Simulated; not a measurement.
# Cs2CeCl6 (P-3m1): V_Cs, q = +1, part 2 of 3

Aim: the structure, spin and electronic states of V_Cs in Cs2CeCl6 (P-3m1) with charge +1. The model is a cell of 54 host atoms with 1 Cs taken out.

Plane-wave PAW DFT, PBEsol+U (5 eV) and PBE0; relaxation and single points of a defect supercell at fixed charge in a uniform background.

So far: Starting point; Relaxation, PBEsol+U (5 eV).

In doubt: a part-filled 4f shell, where there is one, can sit in one of many states (steps 2, 3), so energies may not be the lowest and differences between runs may mislead; derivatives with an open 4f shell can jump between states (steps 2, 3), which bears on forces and vibrations.

## Step 2: Relaxation, PBEsol+U (5 eV) (continued)

Level of this step: plane-wave PAW DFT, PBEsol+U; relaxation of all atoms of a supercell at fixed charge in a uniform background; PAW set soft_1.

The steps of the relaxation:

| step | energy less that of the first step (eV) | largest force component (eV/Å) |
| --- | --- | --- |
| 1 | 0.0000 | 0.6620 |
| 2 | -0.2343 | 0.2450 |
| 3 | -0.2901 | 0.0268 |
| 4 | -0.2932 | 0.0106 |

The atoms that moved most (Å, from the sites as typed, ahead of the random displacement, the mean shift of all atoms taken out):

| atom | dx | dy | dz | length |
| --- | --- | --- | --- | --- |
| Cl17 | -0.073 | 0.057 | 0.005 | 0.093 |
| Cl16 | 0.016 | -0.089 | 0.001 | 0.090 |
| Cl12 | 0.067 | 0.057 | 0.005 | 0.088 |
| Cl11 | 0.083 | 0.029 | 0.004 | 0.088 |
| Cl10 | -0.082 | 0.030 | 0.007 | 0.088 |
| Cl13 | -0.014 | -0.086 | 0.009 | 0.087 |
| Cs3 | 0.062 | -0.034 | 0.038 | 0.081 |
| Cs2 | 0.000 | 0.070 | 0.039 | 0.080 |

The largest force component ends at 0.0106 eV/Å, within the tolerance of 0.02 eV/Å. The energy fell by 0.29 eV, counted from the randomly displaced start.

The atoms nearest to the centre after the run:

| atom | distance (Å) |
| --- | --- |
| Cl23 | 3.693 |
| Cl25 | 3.696 |
| Cl20 | 3.698 |
| Cl47 | 3.756 |
| Cl50 | 3.757 |
| Cl52 | 3.766 |
| Cl13 | 3.796 |
| Cl16 | 3.798 |
| Cl11 | 3.800 |
| Cl10 | 3.801 |
| Cl12 | 3.804 |
| Cl17 | 3.808 |

## Step 3: Single point on the relaxed structure

Defect states can disperse in a cell of this size, so the energy is taken again at a 2×2×2 shifted mesh, on the relaxed structure. This run also reports how far each state near the gap is spread, and the spin density at the nuclei.

The sampling is now a 2×2×2 shifted mesh.

Contents of qp1_M2.semi/input.yaml:

```yaml
crystal:
  checkpoint: "../qp1_M2.relax_smeared.run"
  host: checkpoint
total_charge: 1
basis:
  ecutwfc: 420
  xc_grid: 2
hamiltonian:
  xc: pbesol
  hubbard:
    sites: [{ species: Ce, l: f, u_eff: 5.0 }]
    projectors: ortho-atomic
  pseudopotentials: { kind: paw, paw: { folder: soft_1 }, xc_functional: pbe }
kpoints:
  mp_grid: { grid: [2, 2, 2], shift: [0.5, 0.5, 0.5] }
magnetization:
  spin_polarized: true
  initial_magnetization: 2
  spin_locking: { lock_magnetization: hard }
scf:
  occupations: { method: fermi_dirac, width: 0.01 }
  max_iter: 100
output:
  forces: true
  charged_corrections:
    epsilon: [3.27, 3.27, 3.08]
    static_epsilon: [9.02, 9.02, 7.33]
    defect_position: [0.666667, 0.666667, 0.367967]
  eigenvalues: true
  eigenstates: { localisation: true }
  populations: true
  efg: {}
  write_density: true
  write_potential: true
  volumetric_format: npy
checkpoint:
  read: "../qp1_M2.relax_smeared.run"
  write: "../qp1_M2.semi.run"
  compress: false
  write_wavefunctions: false
  write_every: 100000
```

The run is started by

```sh
dft run input.yaml --threads 4 --pin off --max-ram 17899MiB --backend cpu --events-out ev --progress --plain --runs-dir out
```

Numbers of over 12 decimals in the logs are rounded to 6 here.

The log of the run:

```text
[...]
crystal.checkpoint: the structure is that of <dir>, a `relax` run, at its step 4: its result, under pbesol at a charge of 1 e; 53 atoms read, 0 with a starting moment; crystal.structure_sha256 for this input is
Cs, Ce: output.efg is read without spin–orbit coupling, which moves field gradients at and beside such atoms by some per cent and up to a factor of two; PAW files take it under magnetization.noncollinear and magnetization.spin_orbit
[...]
Crystal: 53 atoms, lattice volume = 1724.988 Å³
Basis set: ecut = 420 eV, 33845 PW (Γ), exchange–correlation on 180×180×162 points (8 copies of the dense FFT grid, shifted against one another)
Bands: 265, of which v1, the nominal top of the filled ones, is band 211 counted from 1 (210 counted from 0)
Symmetry: 1 space group operations
[...]
k-points: 4 of 8 (time reversal used)
[...]
Stability of the state it starts from, as read at its close in the collinear treatment: not read negative (Ritz values of 1 − χ₀K, real part plus size of imaginary part, from 0.98 to 1.2, by its mixing steps under no symmetry); [...]
Starting moments: Σ|m| = 2 μB on 53 of 53 sites; this step starts from the density that it was given
[...]
iter 1 solved again at ethr=5.05e-6 eV; its pass at ethr=3.10e-3 eV (dr2=2.13e-2 eV) is discarded
[...]
SCF iter  17: F=-138638.347692 eV  HF=-138638.347692 eV  |F-HF|=5.27e-9  |Δ(HF+E_count)|=   5.24e-9  Δρ=2.92e-7 (↑1.86e-7 ↓2.92e-7)  dr2=1.07e-8  dr2_m=3.74e-10  M=2.000 μB ∫|m|=2.306 μB  ethr=1.32e-11  ⟨swp⟩=6.0  Hψ=11908  notcnv=0
SCF 1 converged in 17 iterations: F = -138638.347692 eV  dr2 = 1.07e-8
[...]
WARN: The input density's exchange-correlation potential varies sharply where the density is thin. Do not read a vacuum level from v_tot or v_xc, or from such a field of the output density. [...]
SCF converged after 17 iterations
[...]
Magnetization: 2.0000 μB (212.0000 up, 210.0000 down)
Absolute magnetization: 2.3056 μB (∫|ρ↑−ρ↓|, with the PAW one-centre terms)
[...]
Per-site moments (μB) at R_I (Å): [(-0.000177901, 1.483282), (-0.000173611, 1.481561), (-0.000178489, 1.481832), [... 50 left out ...]
Free energy (F): -138638.347692 eV
[...]
Internal energy: -138638.329924 eV  (E = F + TS)
E sigma→0 (E₀):  -138638.338808 eV
Entropy (-TS):   -0.017768 eV (-0.335 meV/atom)
Fermi energy:    2.005669 (↑ 3.016366, ↓ 2.005180) eV
[...]
--- Forces (eV/Å), atoms counted from 1 ---
  atom   1  Cs    -0.00374061    -0.00363817     0.00488866
  atom   2  Cs     0.00029217     0.00752193     0.00490081
  [... 7 atoms left out ...]
  atom  10  Cl    -0.00544983    -0.00836905     0.00660986
  atom  11  Cl     0.00564469    -0.00646013     0.00679433
  [... 1 atom left out ...]
  atom  13  Cl    -0.01045386    -0.00154881     0.00570127
  [... 2 atoms left out ...]
  atom  16  Cl     0.00923850    -0.00076235     0.00731431
  [... 3 atoms left out ...]
  atom  20  Cl    -0.00056966     0.00825139     0.00462139
  [... 2 atoms left out ...]
  atom  23  Cl     0.00770822    -0.00459574     0.00107466
  [... 1 atom left out ...]
  atom  25  Cl    -0.00747932    -0.00485795     0.00341178
  [... 21 atoms left out ...]
  atom  47  Cl    -0.00011581     0.00110255     0.01238736
  [... 2 atoms left out ...]
  atom  50  Cl     0.00358809    -0.00200956     0.00989479
  [... 1 atom left out ...]
  atom  52  Cl    -0.00305411    -0.00302198     0.00860235
  [... 1 atom left out ...]
  max |Σ_I F_I| component: 5.81e-6 eV/Å
--- PAW observables at the nuclei: V_zz in 10²¹ V/m², potentials from the cell's mean, atoms counted from 1 ---
  [... 18 lines on atoms farther from the defect left out ...]
  atom  10  Cl V_zz =    +2.498980   η = 0.6979   by run symmetry: allowed
            electrostatic potential = -1774.234539 V   contact ρ = 24198.871403 e/Å³   contact ρ_s (e/Å³): all electrons +0.024448, valence +0.054749
  atom  11  Cl V_zz =    +2.531412   η = 0.6253   by run symmetry: allowed
[...]
atom  13  Cl V_zz =    +2.546751   η = 0.6701   by run symmetry: allowed
[...]
atom  16  Cl V_zz =    +2.534836   η = 0.6496   by run symmetry: allowed
[...]
atom  20  Cl V_zz =    +1.782596   η = 0.1012   by run symmetry: allowed
[...]
atom  23  Cl V_zz =    +1.808878   η = 0.3233   by run symmetry: allowed
[...]
atom  25  Cl V_zz =    +1.844306   η = 0.3330   by run symmetry: allowed
[...]
atom  47  Cl V_zz =    +2.033535   η = 0.7800   by run symmetry: allowed
[...]
atom  50  Cl V_zz =    +2.066446   η = 0.6352   by run symmetry: allowed
[...]
atom  52  Cl V_zz =    +2.000248   η = 0.7592   by run symmetry: allowed
[...]
F Makov-Payne    = n/a  (the rows are of the electrons' constant alone; dft place-levels tells what screens the charge)
[...]
--- Band table (eV; the first three rows and the last of 8) ---
[...]
[... further k-points left out ...]
Occupation matrices written to <dir>
--- Löwdin populations: 53 sites ---
  site symbol       q [e]    m [muB]
     0     Cs      8.2164    -0.0006
     1     Cs      8.2163    -0.0006
  [... 7 atoms left out ...]
     9     Cl      7.2631     0.0737
    10     Cl      7.2638     0.0722
  [... 1 atom left out ...]
    12     Cl      7.2645     0.0707
  [... 2 atoms left out ...]
    15     Cl      7.2643     0.0713
  [... 3 atoms left out ...]
    19     Cl      7.2534     0.0572
  [... 2 atoms left out ...]
    22     Cl      7.2540     0.0556
  [... 1 atom left out ...]
    24     Cl      7.2549     0.0542
  [... 21 atoms left out ...]
    46     Cl      7.2498     0.0966
  [... 2 atoms left out ...]
    49     Cl      7.2515     0.0937
  [... 1 atom left out ...]
    51     Cl      7.2501     0.0972
  [... 1 atom left out ...]
  spilling = 0.002949 (of n_electrons = 422.000000)
```

Elapsed: 6.9 min, on 4 threads of Arm Neoverse V2, shared host; peak memory 9 GiB.

Reading the cycles: dr2 is the Hartree energy of the density residual (eV), the measure of convergence; HF is the Harris–Foulkes estimate of the energy, which meets the free energy F at convergence.

Under PBEsol+U (5 eV) at a 2×2×2 shifted mesh the largest force component on this structure is 0.03 eV/Å.

States next to the filling edge at the first k-point, on the run's own zero (eigenstates.tsv). The participation number counts the atoms that a state is spread over, of 53; bands count from 0.

| spin | band | energy (eV) | occupation | participation | largest share on | share |
| --- | --- | --- | --- | --- | --- | --- |
| down | 205 | 1.942 | 1.00 | 33.7 | Cl20 | 0.05 |
| down | 206 | 1.953 | 0.99 | 32.6 | Cl46 | 0.04 |
| down | 207 | 1.971 | 0.97 | 24.7 | Cl25 | 0.08 |
| down | 208 | 1.973 | 0.96 | 27.4 | Cl20 | 0.08 |
| down | 209 | 1.985 | 0.88 | 32.1 | Cl51 | 0.05 |
| down | 210 | 2.011 | 0.36 | 23.7 | Cl50 | 0.09 |
| down | 211 | 2.015 | 0.28 | 25.7 | Cl47 | 0.10 |
| down | 212 | 4.028 | 0.00 | 3.7 | Ce34 | 0.32 |
| down | 213 | 4.038 | 0.00 | 3.6 | Ce33 | 0.32 |
| down | 214 | 4.048 | 0.00 | 3.8 | Ce33 | 0.43 |
| down | 215 | 4.061 | 0.00 | 4.0 | Ce33 | 0.37 |
| up | 206 | 1.892 | 1.00 | 27.2 | Cl46 | 0.06 |
| up | 207 | 1.903 | 1.00 | 29.4 | Cl52 | 0.07 |
| up | 208 | 1.904 | 1.00 | 31.8 | Cl47 | 0.07 |
| up | 209 | 1.926 | 1.00 | 28.8 | Cl44 | 0.05 |
| up | 210 | 1.936 | 1.00 | 30.1 | Cl25 | 0.06 |
| up | 211 | 1.938 | 1.00 | 33.5 | Cl20 | 0.05 |
| up | 212 | 4.071 | 0.00 | 3.7 | Ce35 | 0.32 |
| up | 213 | 4.077 | 0.00 | 3.6 | Ce33 | 0.35 |
| up | 214 | 4.087 | 0.00 | 4.5 | Ce33 | 0.38 |
| up | 215 | 4.100 | 0.00 | 4.2 | Ce33 | 0.40 |
| up | 216 | 4.100 | 0.00 | 3.7 | Ce34 | 0.39 |

Valence electrons by atom (Löwdin), nearest atoms first, with the excess over far atoms of the same element, which can also hold differences between inequivalent host sites (the log counts sites from 0):

| atom | distance from the centre (Å) | electrons | excess |
| --- | --- | --- | --- |
| Cl23 | 3.69 | 7.254 | -0.042 |
| Cl25 | 3.70 | 7.255 | -0.041 |
| Cl20 | 3.70 | 7.253 | -0.042 |
| Cl47 | 3.76 | 7.250 | -0.046 |
| Cl50 | 3.76 | 7.252 | -0.044 |
| Cl52 | 3.77 | 7.250 | -0.046 |
| Cl13 | 3.80 | 7.264 | -0.031 |
| Cl16 | 3.80 | 7.264 | -0.031 |

The largest moments in the atoms' spheres: Cl52 0.08, Cl47 0.08, Cl50 0.08, Cl10 0.06, Cl11 0.06, Cl17 0.06 μB.

Contact couplings A = (2/3) μ0 ge μB gN μN ρs / (2S h), for each element's most abundant magnetic isotope:

| atom | isotope | distance from the centre (Å) | contact spin density (e/Å³) | A (MHz) |
| --- | --- | --- | --- | --- |
| Cs5 | 133Cs | 7.43 | -0.0347 | -1.5 |
| Cs4 | 133Cs | 7.43 | -0.0346 | -1.5 |
| Cs29 | 133Cs | 5.33 | -0.0322 | -1.4 |
| Cs28 | 133Cs | 5.32 | -0.0321 | -1.4 |
| Cs27 | 133Cs | 5.32 | -0.0320 | -1.4 |
| Cs32 | 133Cs | 6.00 | -0.0299 | -1.3 |
| Cl47 | 35Cl | 3.76 | 0.0345 | 1.1 |
| Cs2 | 133Cs | 5.06 | -0.0255 | -1.1 |
| Cs3 | 133Cs | 5.07 | -0.0255 | -1.1 |
| Cs1 | 133Cs | 5.07 | -0.0254 | -1.1 |

Spin density in the ac plane at fractional y = 0.667, through the centre, with atoms of Cs and Ce and Cl within 0.45 Å of it.

Ten even steps from '0' (-2.09 × 1e-2 e/Å³) to '9' (4.73 × 1e-2 e/Å³), each cell a mean:
```
333333333221122233333333333333333333
333345433222223333333333333333333333
333344333333333333333333333333333333
333333454333333333333333333333333333
333333333333333333333333333333333333
333333333333333333333333333333333333
333333333333333334333333333333333333
333333333333333468533333333333333333
333333333333333477444333333333333333
333333333332223334796333333333333333
333333333222222234664333333333333333
333333332220012233333333333333333333
333333333221012223333333333333333333
333356533222222233333333333333333333
333345443332223333333333333333333333
333333564333333333333333333333333333
333333443333333333333333333333333333
333333333333333333333333333333333333
333333333333333333333333333333333333
333333333333333344433333333333333333
333333333333333345433333333333333333
333333333332233333454333333333333333
333333333222222233443333333333333333
333333333221122233333333333333333333
```
Columns run along a (12.9 Å), rows up along c (12.0 Å). Atoms in or near the plane, at fractional coordinates: Cs at (0.00, 0.14), Ce at (0.33, 0.00), Cl at (0.17, 0.38), Cl at (0.50, 0.12), Cs at (0.00, 0.63), Cs at (0.67, 0.87), Ce at (0.34, 0.50), Cl at (0.16, 0.88), Cl at (0.50, 0.63).

Electrostatic potential energy in the ac plane at fractional y = 0.667, through the centre, with atoms of Cs and Ce and Cl within 0.45 Å of it. With pseudopotentials it is smooth inside the atoms' cores, unlike the true potential.

Ten even steps from '0' (-36 eV) to '9' (10 eV), each cell a mean:
```
999998887410002689999887778999999999
999852247742235889998753346899999999
999710005887778999998533334689999999
999830027999999999998533334789999999
999986689999999999998754446899999999
899999999999999999999987788999999998
668899999999999999899999999999999876
335799999999999963248999999999998643
334689999998889720005999999999998533
334789999876667730016999999999998633
457899998631114776579999999999999865
889999997400001589999999999999999988
999998887510001589999999999999999999
999862137752235789999999999999999999
999720004887778899999999999999999999
999840026999999999999999999999999999
999987679999999999999999999999999999
899999999999999999999999999999999998
568899999999999999999999999999999865
335899999999999975458999999999998633
334789999998889830005999999999997433
335799999876667720005999999999998533
567899998621014775458999999999999865
889999987400002688999999999999999988
```
Columns run along a (12.9 Å; values clipped at the 3rd and 97th percentile), rows up along c (12.0 Å). Atoms in or near the plane, at fractional coordinates: Cs at (0.00, 0.14), Ce at (0.33, 0.00), Cl at (0.17, 0.38), Cl at (0.50, 0.12), Cs at (0.00, 0.63), Cs at (0.67, 0.87), Ce at (0.34, 0.50), Cl at (0.16, 0.88), Cl at (0.50, 0.63).

Valence density in the ac plane at fractional y = 0.667, through the centre, with atoms of Cs and Ce and Cl within 0.45 Å of it. It is the smooth field of the valence electrons, not physical close to the nuclei.

Ten even steps from '0' (-0.1 e/Å³) to '9' (2.2 e/Å³), each cell a mean:
```
000012221379995100000011211000000000
000246653235642100000234543100000000
001375574211110000001352044200000000
001257763100000000001353144200000000
000123321000000000000134442100000000
000000000000000000000011111000000000
321000000000000011111000000000000112
453100000000000135652100000000001244
034200000000001266574100000000001351
344200000011221367674100000000001354
432100000147864234431000000000000123
110000001389997211100000000000000001
000012221379996200000000000000000000
000146663235652100000000000000000000
001266475211110000000000000000000000
000257763100000000000000000000000000
000123321000000000000000000000000000
000000000000000000000000000000000000
321000000000000001110000000000000123
453100000000000124542000000000001344
044200000000001266574100000000001440
353100000012211367574100000000001354
321000000258863235542100000000000123
100000001399996211110000000000000001
```
Columns run along a (12.9 Å), rows up along c (12.0 Å). Atoms in or near the plane, at fractional coordinates: Cs at (0.00, 0.14), Ce at (0.33, 0.00), Cl at (0.17, 0.38), Cl at (0.50, 0.12), Cs at (0.00, 0.63), Cs at (0.67, 0.87), Ce at (0.34, 0.50), Cl at (0.16, 0.88), Cl at (0.50, 0.63).

(Part 2 of 3 ends here.)

[Logs are printed without paths, hosts, clocks, repeated set-up lines and the standing remarks that a program may print on its own settings, such as how far it seeks lower states.]

[Hosts, paths, dates, database ids (printed as entryN), source tags and the programs' standing remarks are cut or masked in the printed files.]

[A defect's name tells the site on which it was built; relaxed atoms can leave that site.]

[For some hosts the program warned that the k-mesh of the response run may be too coarse for force constants and the static dielectric constant; such warnings are not shown here.]
